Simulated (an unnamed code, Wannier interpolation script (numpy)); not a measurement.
# MnHg: Hall response at cheaper and tighter settings, part 2 of 2

Cheaper and tighter settings are run for MnHg. Which results move, and what do they cost?

unnamed code; PBE, plane waves, spinors with spin–orbit coupling; Wannier interpolation.

So far. Step 8 (SCF on spinors, the unnamed code): The run ends ferromagnetic, in the typed pattern. Step 8 (SCF on spinors, the unnamed code): Against the run before, the free energy moves by -51 meV an atom.

### Step 10. Interpolation on dense meshes

Input file berry.in:

```
seed = w
model = projections
fermi_energy = 16.62746
temperature = 300
threads = 2
electrons = 19
moments = -0.000 -0.000 3.591  -0.000 0.000 0.007
meshes = 15 15 15  35 35 35  55 55 55
reduce_mesh = true
outer_window = 6.72 52.28
frozen_window = 6.72 20.63
subspace_iterations = 15
spread_steps = 150
start = atomic
broadening = 0.1
plane = -0.5 -0.0 -0.5  1 0 0  0 0 1
plane_points = 61
node_window = 0.2
node_mesh = 14
tight_binding_limit = true
bands_file = bands.tsv
path = 0 0 0  0 0.5 0  0.5 0.5 0  0 0 0  0 0 0.5  0 0.5 0.5
check_window = 1.5
```

The run is started by

```
python berry.py berry.in
```

Elapsed: 78 s, on 2 threads of Arm Neoverse V1, shared host; peak memory 0.58 GiB.

The model follows the run's bands within 1.5 eV of the Fermi energy to 18 meV r.m.s. and 121 meV at worst, inside the 50 and 400 meV that were set as limits.

On the meshes from coarse to fine the Hall conductivity along the spin axis at 300 K reads -89, -28 and -54 S/cm. The last step changes it by about 49 %, so the sum is not converged.

On the meshes from coarse to fine the spin Hall component z:xy at 300 K reads 121, 114 and 107 (hbar/e) S/cm. The last step changes it by about 6 %, in the same direction as the step before and not much less, so it is still drifting.

### Step 11. The runs together

```
                              run  Hall conductivity along the spin axis (S/cm)  spin Hall conductivity ((hbar/e) S/cm)  miss along the path near the Fermi energy, r.m.s. (eV)  core-minutes
 910 eV, SCF 5×5×5, Wannier 4×4×4                                           -10                                     113                                                  0.0199           9.6
1040 eV, SCF 6×6×6, Wannier 4×4×4                                           -33                                      89                                                  0.0145            13
1310 eV, SCF 8×8×8, Wannier 5×5×5                                           -54                                     107                                                  0.0176            18
```

The runs together. Table of anomalous Hall conductivity by shift of the Fermi energy, zero at the neutral filling:

```
shift of the Fermi energy (eV)  910 eV, SCF 5×5×5, Wannier 4×4×4 (S/cm)  1040 eV, SCF 6×6×6, Wannier 4×4×4 (S/cm)  1310 eV, SCF 8×8×8, Wannier 5×5×5 (S/cm)
                         -1.50                                     -158                                      -126                                      -146
                         -1.35                                     -198                                      -158                                      -172
                         -1.20                                     -241                                      -159                                      -173
                         -1.05                                     -365                                      -260                                      -240
                         -0.95                                     -326                                      -322                                      -136
                         -0.80                                     -367                                      -412                                      -390
                         -0.65                                     -289                                      -352                                      -382
                         -0.50                                     -236                                      -290                                      -294
                         -0.35                                     -176                                      -224                                      -225
                         -0.20                                    -67.8                                      -119                                      -122
                         -0.05                                    -15.4                                     -54.4                                     -60.6
                          0.00                                     -9.6                                     -32.5                                       -54
                          0.05                                    -14.1                                     -20.3                                     -42.1
                          0.20                                    -71.8                                     -23.2                                     -52.5
                          0.35                                    -67.3                                      -118                                      -149
                          0.50                                     -246                                      -295                                      -300
                          0.65                                     -491                                      -355                                      -347
                          0.80                                     64.1                                       283                                       260
                          0.95                                      404                                       279                                       189
                          1.05                                     85.8                                       150                                     -12.2
                          1.20                                     83.1                                     -36.9                                        -5
                          1.35                                     -341                                       167                                      -244
                          1.50                                      147                                       346                                       305
```

### Step 12. What came out

```yaml
hall_conductivity_along_the_spin_axis_910_ev_scf_5x5x5_wannier_4x4x4: -10 S/cm
hall_conductivity_along_the_spin_axis_1040_ev_scf_6x6x6_wannier_4x4x4: -33 S/cm, in doubt
hall_conductivity_along_the_spin_axis_1310_ev_scf_8x8x8_wannier_5x5x5: -54 S/cm, in doubt
```

What this shows: From the first to the last of the runs compared the Hall conductivity along the spin axis goes from -10 to -54 S/cm, at 1.9 times the cost; the last two runs differ by about 21, less than the last mesh step of their own sums (26), so at the Fermi energy no effect of these settings is shown. In doubt for 910 eV, SCF 5×5×5, Wannier 4×4×4: the spin Hall value (on the coarsest mesh the averaging over the point group removed a part that isn't small against it). In doubt for 1040 eV, SCF 6×6×6, Wannier 4×4×4: the Hall value (not converged in the mesh) and the spin Hall value (not converged in the mesh; on the coarsest mesh the averaging over the point group removed a part that isn't small against it). In doubt for 1310 eV, SCF 8×8×8, Wannier 5×5×5: the Hall value (not converged in the mesh) and the spin Hall value (on the coarsest mesh the averaging over the point group removed a part that isn't small against it). The key l_leaves_out is set in some of the runs alone, so the orbital Hall values in their logs rest on different operators. The spin Hall value goes 113? → 89? → 107? (? marks a value in doubt). The net moment goes 4.02 → 3.98 → 3.91 μB, and the miss along the path 20 → 14 → 18 meV. Only the intrinsic part is computed; wherever there are carriers, scattering adds side-jump and skew parts of either sign. The typed magnetic state was kept; it was not shown to be the lowest, and a real sample may order otherwise.

[Logs and program files are shortened in this print: banners, set-up blocks, solver, clock and traceback lines can be left out without a mark of their own.]

[Logs are printed without paths, hosts, clocks, repeated set-up lines and the standing remarks that a program may print on its own settings, such as how far it seeks lower states.]

[Hosts, paths, dates, database ids (printed as entryN), source tags and the programs' standing remarks are cut or masked in the printed files.]

[Where a cell is said to come from a database of computed structures, the database is the Materials Project.]

[Lattice constants of own cells that a recipe calls measured were typed without a cited source.]
